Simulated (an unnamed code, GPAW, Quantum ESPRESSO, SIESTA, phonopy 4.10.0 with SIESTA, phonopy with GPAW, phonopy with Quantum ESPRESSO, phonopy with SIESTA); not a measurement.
# ZrS2 (P-3m1): frozen phonons in the unit cell, part 2 of 2

Is this structure of ZrS2 (P-3m1) stable at the zone centre, and do the programs agree?

Quantum ESPRESSO 7.5; DFT LDA, scalar-relativistic, plane waves, JTH PAW pseudopotentials (first level; the others are named where they enter).

So far, highest optical zone-centre mode (no LO-TO term) (cm⁻¹): step 5 (from forces to phonons, Quantum ESPRESSO LDA (own cell)) 327; step 8 (force constants by phonopy, GPAW LDA (own cell)) 325.

### 11. Forces on displaced atoms, SIESTA LDA DZP (own cell)

Input file forces.py:

```python
import os
import numpy as np
from ase.io import read, write
from ase.units import Rydberg
from ase.calculators.siesta import Siesta
from ase.calculators.siesta.parameters import Species
from glob import glob

def calculator(label):
    return Siesta(label='siesta', directory=label, command='mpirun -n 4 siesta < PREFIX.fdf > PREFIX.out', xc='PW92', basis_set='DZP',
                  energy_shift=0.005 * Rydberg, mesh_cutoff=800 * Rydberg, spin='non-polarized', pseudo_path=os.path.abspath('pseudo'), symlink_pseudos=True,
                  species=[Species(symbol=e, basis_set='DZP', pseudopotential=e + '.psml') for e in ['Zr', 'S']],
                  fdf_arguments={'kgrid.MonkhorstPack': ['9 0 0 0.0', '0 9 0 0.0', '0 0 6 0.0'], 'SCF.DM.Tolerance': 1e-6, 'MaxSCFIterations': 200, 'SCF.MustConverge': True,
                                 'ElectronicTemperature': '0.01 eV', 'SCF.Mixer.Weight': 0.2, 'SCF.Mixer.History': 8, 'Diag.ParallelOverK': True,
                                 'Grid.CellSampling': ['0.5 0.5 0.0', '0.5 0.0 0.5', '0.0 0.5 0.5']})

forces = []
for name in sorted(glob('POSCAR-*')):
    atoms = read(name, format='vasp')
    atoms.calc = calculator(name.replace('POSCAR', 'disp'))
    forces.append(atoms.get_forces())
    print(name, 'energy', round(atoms.get_potential_energy(), 6), 'eV  largest force', round(float(abs(forces[-1]).max()), 5), 'eV/A', flush=True)
np.save('forces.npy', np.array(forces))
```

Input file POSCAR:

```
Zr S 
 1.0000000000000000
     3.5818839284018917    0.0000000000000000    0.0000000000000000
    -1.7909419892009457    3.1020024609694836    0.0000000000000000
     0.0000000000000000    0.0000000000000000    5.5650663999999992
 Zr  S  
   1   2
Direct
  0.0000000000000000  0.0000000000000000  0.0000000000000000
  0.6666666666666666  0.3333333333333334  0.7345555000000000
  0.3333333333333334  0.6666666666666667  0.2654445000000000
```

Input file displace.py:

```python
import phonopy
from phonopy.interface.calculator import read_crystal_structure, write_supercells_with_displacements

cell, info = read_crystal_structure('POSCAR', interface_mode='vasp')
ph = phonopy.Phonopy(cell, supercell_matrix=[1, 1, 1], primitive_matrix='P')
ph.generate_displacements(distance=0.02)
write_supercells_with_displacements('vasp', ph.supercell, ph.supercells_with_displacements)
ph.save('phonopy_disp.yaml')
print(len(ph.supercells_with_displacements), 'displaced supercells of', len(ph.supercell), 'atoms')
```

Command:

```sh
> python displace.py
> python forces.py
```

Worked out from the results:

| Item | Value |
| --- | --- |
| net force left over, by displaced cell | 1.80e-4, 2.30e-4, 1.80e-4 eV/Å |

The largest force components lie between 0.17 and 0.25 eV/Å.

### 12. From forces to phonons, SIESTA LDA DZP (own cell)

Input file phonons.py:

```python
import numpy as np
import phonopy

ph = phonopy.load('phonopy_disp.yaml', produce_fc=False, is_nac=False)
f = np.load('forces.npy')
ph.forces = f - f.mean(axis=1, keepdims=True)
ph.produce_force_constants()
ph.symmetrize_force_constants()
ph.run_qpoints([[0, 0, 0]])
print('THz', np.round(ph.qpoints.frequencies[0], 3))
ph.set_irreps([0, 0, 0], degeneracy_tolerance=0.05)
ph.show_irreps()
```

Command:

```sh
> python phonons.py
```

Worked out from the results:

- highest optical zone-centre mode (no LO-TO term): 330.5 cm⁻¹
- lowest optical zone-centre mode: 148.8 cm⁻¹

No LO-TO term; unit eigenvectors of the mass-weighted matrix. The modes at Γ (shares of kinetic energy by element, %):

```tsv
mode	frequency (cm⁻¹)	Zr %	S %
1	0.0	59	41
2	0.0	59	41
3	0.0	59	41
4	148.8	41	59
5	148.8	41	59
6	253.3	0	100
7	253.3	0	100
8	329.9	41	59
9	330.5	0	100
```

The highest optical mode goes from 327 cm⁻¹ in the first level to 330 cm⁻¹, in a cell 2.3 % smaller, which alone would push it that way.

### 13. Side by side: Quantum ESPRESSO LDA JTH PAW 40 (own cell) and SIESTA LDA DZP (own cell)

Modes are paired by rank here, not by symmetry.

Worked out from the results:

| Property | Result |
| --- | --- |
| root-mean-square difference | 10.19 cm⁻¹ |
| largest difference | 16.23 cm⁻¹ |

Mode numbers are those of the first run; the acoustic modes at Γ are left out. Frequencies side by side, by row:

```tsv
q (reciprocal lattice)	mode	Quantum ESPRESSO LDA JTH PAW 40 (own cell) (cm⁻¹)	SIESTA LDA DZP (own cell) (cm⁻¹)
0 0 0	4	165	148.8
0 0 0	5	165	148.8
0 0 0	6	255.5	253.3
0 0 0	7	255.5	253.3
0 0 0	8	321.4	329.9
0 0 0	9	326.6	330.5
```

The largest difference on the solved modes is 16.2 cm⁻¹, 5.0 % of the first level's highest frequency, between 165 and 149 cm⁻¹ as paired by rank.

### 14. All levels side by side

Results are set side by side.

Optical modes at the zone centre, no LO-TO term. Levels:

```tsv
level	volume (Å³/atom)	highest (cm⁻¹)	median (cm⁻¹)	lowest optical (cm⁻¹)	imaginary modes
Quantum ESPRESSO LDA JTH PAW 40 (own cell)	21.09	326.6	255.5	165	0
GPAW LDA 600 (own cell)	20.99	325.2	255.8	160.7	0
SIESTA LDA DZP (own cell)	20.61	330.5	253.3	148.8	0
```

The highest mode spans 325.2 to 330.5 cm⁻¹ over the rows.

### 15. What came out

```yaml
space_group_after_relaxation: P-3m1
highest_and_lowest_optical_mode_quantum_espresso_lda_jth_paw_40_own_cell: 327 and 165 cm⁻¹
highest_and_lowest_optical_mode_gpaw_lda_600_own_cell: 325 and 161 cm⁻¹
highest_and_lowest_optical_mode_siesta_lda_dzp_own_cell: 330 and 149 cm⁻¹
highest_optical_zone_centre_mode_no_lo_to_term_first_level: 326.6 cm⁻¹
```

With Quantum ESPRESSO LDA the optical modes of ZrS2 at the zone centre run from 165 to 327 cm⁻¹, so it is stable at Γ. Without the LO-TO term the highest polar mode is the transverse one. Each in its own relaxed cell, GPAW LDA 600 misses Quantum ESPRESSO LDA JTH PAW 40 by 0.79 %, and SIESTA LDA DZP, the farthest, misses it by 3.1 % of its highest frequency (root mean square). GPAW LDA 600 (own cell) and SIESTA LDA DZP (own cell) stand 2.5 % apart by the same measure. Where modes are paired by rank, a crossing of modes can hide larger changes than these shares show. No row of the table has an imaginary mode at the zone centre; other wavevectors were not solved. No LO-TO term was added to the displaced-cell results, so polar modes near Γ lack their splitting. These are harmonic frequencies at zero temperature: anharmonic shifts and linewidths and thermal expansion are left out. The unnamed code's run uses PAW files made for PBE under another functional. The structure comes from a database and need not be the phase that is stable at ambient conditions.

[Host names and launcher messages were left out of these logs when they were recorded.]

[Logs are printed without paths, hosts, clocks, repeated set-up lines and the standing remarks that a program may print on its own settings, such as how far it seeks lower states.]

[Hosts, paths, dates, database ids (printed as entryN), source tags and the programs' standing remarks are cut or masked in the printed files.]
